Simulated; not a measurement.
# The vacancy V_Li (site 1) in Li2CdCl4 (Imma) at charge +1, part 2 of 2

How does the lattice of Li2CdCl4 (Imma) respond to V_Li (site 1) at charge +1, and which states lie at the filling edge? The model is a cell of 28 host atoms with 1 Li taken out.

Plane-wave PAW DFT, PBEsol; relaxation and single points of a defect supercell at fixed charge in a uniform background.

So far. Step 2 (Geometry, PBEsol): Among the atoms that came to bonding distance: Cl13–Cl17 2.66 Å (from 3.52).

### 3. Single point

Level of this step: plane-wave PAW DFT, PBEsol; single point of a charged defect supercell on the structure relaxed with PBEsol; PAW set soft_1.

This run also reports how far each state near the gap is spread, and the spin density at the nuclei.

qp1_M2.point/input.yaml reads:

```yaml
crystal:
  checkpoint: "../qp1_M2.relax.run"
  host: checkpoint
total_charge: 1
basis:
  ecutwfc: 420
  xc_grid: 2
hamiltonian:
  xc: pbesol
  pseudopotentials: { kind: paw, paw: { folder: soft_1 }, xc_functional: pbe }
kpoints:
  mp_grid: { grid: [1, 1, 1], shift: [0.25, 0.25, 0.25] }
magnetization:
  spin_polarized: true
  initial_magnetization: 2
  spin_locking: { lock_magnetization: hard }
scf:
  occupations: { method: fermi_dirac, width: 0.01 }
  max_iter: 100
output:
  forces: true
  eigenvalues: true
  charged_corrections:
    epsilon: [3.06, 3.23, 3.17]
    static_epsilon: [7.84, 7.61, 7.09]
    defect_position: [0.5, 0.25, 0.642113]
  eigenstates: { localisation: true }
  populations: true
  efg: {}
checkpoint:
  read: "../qp1_M2.relax.run"
  write: "../qp1_M2.point.run"
  compress: false
  write_wavefunctions: false
  write_every: 100000
```

On the command line:

```console
> dft run input.yaml --threads 4 --pin off --max-ram 15073MiB --backend cpu --events-out ev --progress --plain --runs-dir out
```

Numbers of over 12 decimals in the logs are rounded to 6 here.

The program printed:

```text
[...]
crystal.checkpoint: the structure is that of <dir>, a `relax` run, at its step 13: its result, under pbesol at a charge of 1 e; 27 atoms read, 0 with a starting moment; crystal.structure_sha256 for this input is
Cd: output.efg is read without spin–orbit coupling, which moves field gradients at and beside such atoms by some per cent and up to a factor of two; PAW files take it under magnetization.noncollinear and magnetization.spin_orbit
[...]
Crystal: 27 atoms, lattice volume = 589.010 Å³
Basis set: ecut = 420 eV, 11523 PW (Γ), exchange–correlation on 100×108×144 points (8 copies of the dense FFT grid, shifted against one another)
Bands: 134, of which v1, the nominal top of the filled ones, is band 106 counted from 1 (105 counted from 0)
Symmetry: 1 space group operations
[...]
k-points: 1
[...]
Stability of the state it starts from, as read at its close in the collinear treatment: not read negative (Ritz values of 1 − χ₀K, real part plus size of imaginary part, from 0.99 to 1.0, by its mixing steps under no symmetry); [...]
Starting moments: Σ|m| = 2 μB on 27 of 27 sites; this step starts from the density that it was given
[...]
iter 1 solved again at ethr=4.41e-7 eV; its pass at ethr=3.10e-3 eV (dr2=9.35e-4 eV) is discarded
[...]
SCF iter   9: F=-51170.313871 eV  HF=-51170.313871 eV  |F-HF|=2.59e-9  |Δ(HF+E_count)|=   1.02e-8  Δρ=5.15e-7 (↑3.79e-7 ↓5.15e-7)  dr2=3.04e-9  dr2_m=6.70e-10  M=2.000 μB ∫|m|=2.101 μB  ethr=9.87e-12  ⟨swp⟩=3.0  Hψ=643  notcnv=0
SCF 1 converged in 9 iterations: F = -51170.313871 eV  dr2 = 3.04e-9
[...]
SCF converged after 9 iterations
[...]
Magnetization: 2.0000 μB (107.0000 up, 105.0000 down)
Absolute magnetization: 2.1000 μB (∫|ρ↑−ρ↓|, with the PAW one-centre terms)
[...]
Per-site moments (μB) at R_I (Å): [(-0.000153786, 0.964009), (-0.000421434, 0.988620), (-0.000619913, 1.042395), [... 24 left out ...]
Free energy (F): -51170.313871 eV
[...]
Internal energy: -51170.308752 eV  (E = F + TS)
E sigma→0 (E₀):  -51170.311311 eV
Entropy (-TS):   -0.005119 eV (-0.190 meV/atom)
Fermi energy:    2.248503 (↑ 4.479196, ↓ 2.248500) eV
[...]
--- Forces (eV/Å), atoms counted from 1 ---
  atom   1  Li     0.00506848    -0.00359338     0.00138366
  atom   2  Li    -0.00263581    -0.00285425     0.00185610
  [... 6 atoms left out ...]
  atom   9  Cd     0.00222764     0.00026695    -0.00617122
  [... 1 atom left out ...]
  atom  11  Cd    -0.00083446    -0.00081189     0.00288116
  [... 1 atom left out ...]
  atom  13  Cl     0.00517674    -0.00168654     0.00027110
  [... 1 atom left out ...]
  atom  15  Cl    -0.00099231    -0.00056275    -0.00132218
  [... 1 atom left out ...]
  atom  17  Cl     0.00364816     0.00257574    -0.00079772
  atom  18  Cl     0.00314125    -0.00582876    -0.00265749
  [... 1 atom left out ...]
  atom  20  Cl    -0.00596385     0.00298213    -0.00249596
  [... 1 atom left out ...]
  atom  22  Cl     0.00080049    -0.00209728     0.00459657
  [... 2 atoms left out ...]
  atom  25  Cl     0.00072455     0.01303026     0.00293230
  atom  26  Cl     0.00121919     0.00180861     0.00485453
  [... 1 atom left out ...]
  max |Σ_I F_I| component: 1.32e-5 eV/Å
--- PAW observables at the nuclei: V_zz in 10²¹ V/m², potentials from the cell's mean, atoms counted from 1 ---
  [... 16 lines on atoms farther from the defect left out ...]
  atom   9  Cd V_zz =    -1.584970   η = 0.8539   by run symmetry: allowed
            electrostatic potential = -7700.541938 V   contact ρ = 1091682.348410 e/Å³   contact ρ_s (e/Å³): all electrons -0.472431, valence -0.434209
  [... 2 lines on atoms farther from the defect left out ...]
  atom  11  Cd V_zz =    -1.541659   η = 0.3455   by run symmetry: allowed
[...]
atom  13  Cl V_zz =   +21.202271   η = 0.3879   by run symmetry: allowed
[...]
atom  15  Cl V_zz =   -10.434107   η = 0.6480   by run symmetry: allowed
[...]
atom  17  Cl V_zz =   +21.013763   η = 0.3892   by run symmetry: allowed
[...]
atom  18  Cl V_zz =   -10.223525   η = 0.8644   by run symmetry: allowed
[...]
atom  20  Cl V_zz =    -6.602026   η = 0.3065   by run symmetry: allowed
[...]
atom  22  Cl V_zz =    +7.667253   η = 0.6252   by run symmetry: allowed
[...]
atom  25  Cl V_zz =    -6.160048   η = 0.3894   by run symmetry: allowed
[...]
atom  26  Cl V_zz =    +7.511972   η = 0.6631   by run symmetry: allowed
[...]
F Makov-Payne    = n/a  (the rows are of the electrons' constant alone; dft place-levels tells what screens the charge)
[...]
--- Band table (eV) ---
[...]
--- Löwdin populations: 27 sites ---
  site symbol       q [e]    m [muB]
     0     Li      2.3243    -0.0007
     1     Li      2.3526    -0.0025
  [... 6 atoms left out ...]
     8     Cd     18.6321     0.0046
  [... 1 atom left out ...]
    10     Cd     18.6311     0.0062
  [... 1 atom left out ...]
    12     Cl      7.2362     0.5203
  [... 1 atom left out ...]
    14     Cl      7.4639     0.1537
  [... 1 atom left out ...]
    16     Cl      7.2368     0.5217
    17     Cl      7.4607     0.1615
  [... 1 atom left out ...]
    19     Cl      7.5539     0.0276
  [... 1 atom left out ...]
    21     Cl      7.5647     0.0530
  [... 2 atoms left out ...]
    24     Cl      7.5514     0.0343
    25     Cl      7.5660     0.0501
  [... 1 atom left out ...]
  spilling = 0.005375 (of n_electrons = 212.000000)
```

It took 11 s on 4 threads of Arm Neoverse V2, shared host; peak memory 1.1 GiB; 40 s of CPU time.

States next to the filling edge at the first k-point, on the run's own zero (eigenstates.tsv). The participation number counts the atoms that a state is spread over, of 27; bands count from 0.

| spin | band | energy (eV) | occupation | participation | largest share on | share |
| --- | --- | --- | --- | --- | --- | --- |
| down | 99 | 1.905 | 1.00 | 14.3 | Cl12 | 0.13 |
| down | 100 | 1.954 | 1.00 | 10.9 | Cl16 | 0.20 |
| down | 101 | 2.027 | 1.00 | 11.6 | Cl12 | 0.17 |
| down | 102 | 2.091 | 1.00 | 11.4 | Cl18 | 0.14 |
| down | 103 | 2.175 | 1.00 | 13.3 | Cl15 | 0.11 |
| down | 104 | 2.223 | 0.93 | 13.0 | Cl12 | 0.15 |
| down | 105 | 2.274 | 0.07 | 13.7 | Cl18 | 0.15 |
| down | 106 | 2.868 | 0.00 | 2.4 | Cl13 | 0.46 |
| down | 107 | 6.851 | 0.00 | 11.6 | Cd9 | 0.18 |
| down | 108 | 7.194 | 0.00 | 10.3 | Cd11 | 0.22 |
| down | 109 | 7.423 | 0.00 | 10.8 | Cd10 | 0.21 |
| up | 101 | 1.932 | 1.00 | 10.3 | Cl13 | 0.17 |
| up | 102 | 1.975 | 1.00 | 12.5 | Cl12 | 0.13 |
| up | 103 | 2.009 | 1.00 | 10.0 | Cl16 | 0.17 |
| up | 104 | 2.084 | 1.00 | 15.2 | Cl18 | 0.12 |
| up | 105 | 2.132 | 1.00 | 12.5 | Cl15 | 0.15 |
| up | 106 | 2.143 | 1.00 | 12.3 | Cl12 | 0.17 |
| up | 107 | 6.813 | 0.00 | 11.5 | Cd9 | 0.18 |
| up | 108 | 7.155 | 0.00 | 10.2 | Cd11 | 0.22 |
| up | 109 | 7.375 | 0.00 | 10.7 | Cd10 | 0.21 |
| up | 110 | 7.630 | 0.00 | 10.4 | Cd8 | 0.21 |
| up | 111 | 9.208 | 0.00 | 22.7 | Cd9 | 0.08 |

Under PBEsol at one point at (¼, ¼, ¼), the highest filled state is spin down, spread over 13 of 27 atoms, and the lowest empty one, 0.05 eV above it, is spin down, spread over 14 of 27 atoms.

Valence electrons by atom (Löwdin), nearest atoms first, with the excess over far atoms of the same element, which can also hold differences between inequivalent host sites (the log counts sites from 0):

| atom | distance from the centre (Å) | electrons | excess |
| --- | --- | --- | --- |
| Cl18 | 2.43 | 7.461 | -0.083 |
| Cl15 | 2.43 | 7.464 | -0.080 |
| Cl17 | 2.75 | 7.237 | -0.307 |
| Cl13 | 2.75 | 7.236 | -0.307 |
| Cl25 | 4.08 | 7.551 | 0.008 |
| Cl20 | 4.09 | 7.554 | 0.010 |
| Cd11 | 4.27 | 18.631 | - |
| Cd9 | 4.29 | 18.632 | - |

The largest moments in the atoms' spheres: Cl13 0.42, Cl17 0.42, Cl18 0.13, Cl15 0.12, Cl12 0.06, Cl16 0.05 μB.

Contact couplings A = (2/3) μ0 ge μB gN μN ρs / (2S h), for each element's most abundant magnetic isotope:

| atom | isotope | distance from the centre (Å) | contact spin density (e/Å³) | A (MHz) |
| --- | --- | --- | --- | --- |
| Cd10 | 111Cd | 4.39 | -0.853 | 60.1 |
| Cd8 | 111Cd | 4.38 | -0.720 | 50.8 |
| Cd11 | 111Cd | 4.27 | -0.493 | 34.8 |
| Cd9 | 111Cd | 4.29 | -0.472 | 33.3 |
| Cl17 | 35Cl | 2.75 | 0.586 | 19.0 |
| Cl13 | 35Cl | 2.75 | 0.578 | 18.8 |
| Li2 | 7Li | 4.52 | -0.00845 | -1.1 |
| Cl15 | 35Cl | 2.43 | 0.0331 | 1.1 |
| Li5 | 7Li | 4.48 | -0.00834 | -1.1 |
| Cl18 | 35Cl | 2.43 | 0.0328 | 1.1 |

### 4. A series in cutoff

qp1_M2.s0/input.yaml, as its differences from qp1_M2.point/input.yaml of step 3:

```diff
@@ -5,3 +5,3 @@
 basis:
-  ecutwfc: 420
+  ecutwfc: 300
   xc_grid: 2
@@ -26,8 +26,4 @@
     defect_position: [0.5, 0.25, 0.642113]
-  eigenstates: { localisation: true }
-  populations: true
-  efg: {}
 checkpoint:
-  read: "../qp1_M2.relax.run"
-  write: "../qp1_M2.point.run"
+  write: "../qp1_M2.s0.run"
   compress: false
```

Single points on the same structure, on Arm Neoverse V2, shared host:

| setting | threads | energy less the last (eV) | largest force (eV/Å) | SCF cycles | time | peak memory (GiB) |
| --- | --- | --- | --- | --- | --- | --- |
| 300 | 4 | 0.2745 | 0.014 | 17 | 7.5 s | 0.79 |
| 380 | 4 | 0.0157 | 0.013 | 17 | 9.7 s | 0.99 |
| 460 | 4 | 0.0062 | 0.013 | 17 | 14 s | 1.2 |
| 520 | 4 | 0.0036 | 0.013 | 17 | 16 s | 1.4 |
| 700 | 4 | 0.0007 | 0.013 | 17 | 23 s | 2.0 |
| 800 | 4 | 0.0000 | 0.013 | 17 | 28 s | 2.4 |

From the caveats of place-levels on the PBEsol run of this state at one point at (¼, ¼, ¼), each cut to its opening words:

- charge +1 (2 μB): it parts from the run at its places by a charge that spreads by about 2.4 Å along one vector (1.3 Å or more is wide), by its potential at epsilon [3.06, 3.23, [...]
- charge +1 (2 μB): a band-filling correction moves a carrier to the host's band edge, which changes its energy by -0.272 eV
- charge +1 (2 μB): its displacements don't fall off away from the defect: farther atoms stand 0.083 Å off the host's places

### 5. What came out

```
charge                                                                 : +1
total moment                                                           : 2.00 μB, locked in the input
energy gained in the first finished relaxation of this state as set up : 0.32 eV, from the randomly displaced start
largest displacement from the ideal sites                              : 0.45 Å
atoms nearest to the centre                                            : Cl 2.43, Cl 2.43, Cl 2.75, Cl 2.75, Cl 4.08, Cl 4.09 Å
highest filled state at the first k-point                              : spin down, spread over 13 of 27 atoms
lowest empty state at the first k-point                                : 0.05 eV above it, spin down, spread over 14 of 27 atoms
largest moment in an atom's sphere                                     : 0.42 μB on Cl13; 1 other comes within a tenth of that
```

What this shows: At charge +1 the cell relaxes by 0.32 eV from its start (a figure that depends in part on that start) in its first finished relaxation; after the last one (PBEsol) atoms stand up to 0.45 Å from the ideal sites; at the first k-point the highest filled state is spread over 13 of 27 atoms and the lowest empty one lies 0.05 eV above it. place-levels (PBEsol) holds charge +1 at 2 μB (lowest) and 0 μB (0.07 eV over the lowest), and puts (+1/0) at 0.00 eV (with band filling) above the valence top, with a gap of 3.66 eV. The energy fell by 0.324 eV from the randomly displaced start; against the sites as typed, Cl17 ends farthest off, by 0.45 Å, once the mean shift is taken out. Against a neutral run at the same places, place-levels reads the difference in charge as wide (2.42 Å where it is widest against the cell, wide from 1.32 Å); the carrier so read can be that of either run. Under PBEsol at one point at (¼, ¼, ¼), the place-levels run that reads this state adds a band-filling term of -0.27 eV, which it does where it finds carriers beyond a band edge of the host. Limits: one k-point off the zone centre stands for the whole zone; the images are only 7.4 Å apart; PBEsol makes the gap too small and tends to spread out bound carriers; spin–orbit coupling, which can matter with heavy atoms, is left out.

[Logs are printed without paths, hosts, clocks, repeated set-up lines and the standing remarks that a program may print on its own settings, such as how far it seeks lower states.]

[Hosts, paths, dates, database ids (printed as entryN), source tags and the programs' standing remarks are cut or masked in the printed files.]

[A defect's name tells the site on which it was built; relaxed atoms can leave that site.]

[For some hosts the program warned that the k-mesh of the response run may be too coarse for force constants and the static dielectric constant; such warnings are not shown here.]
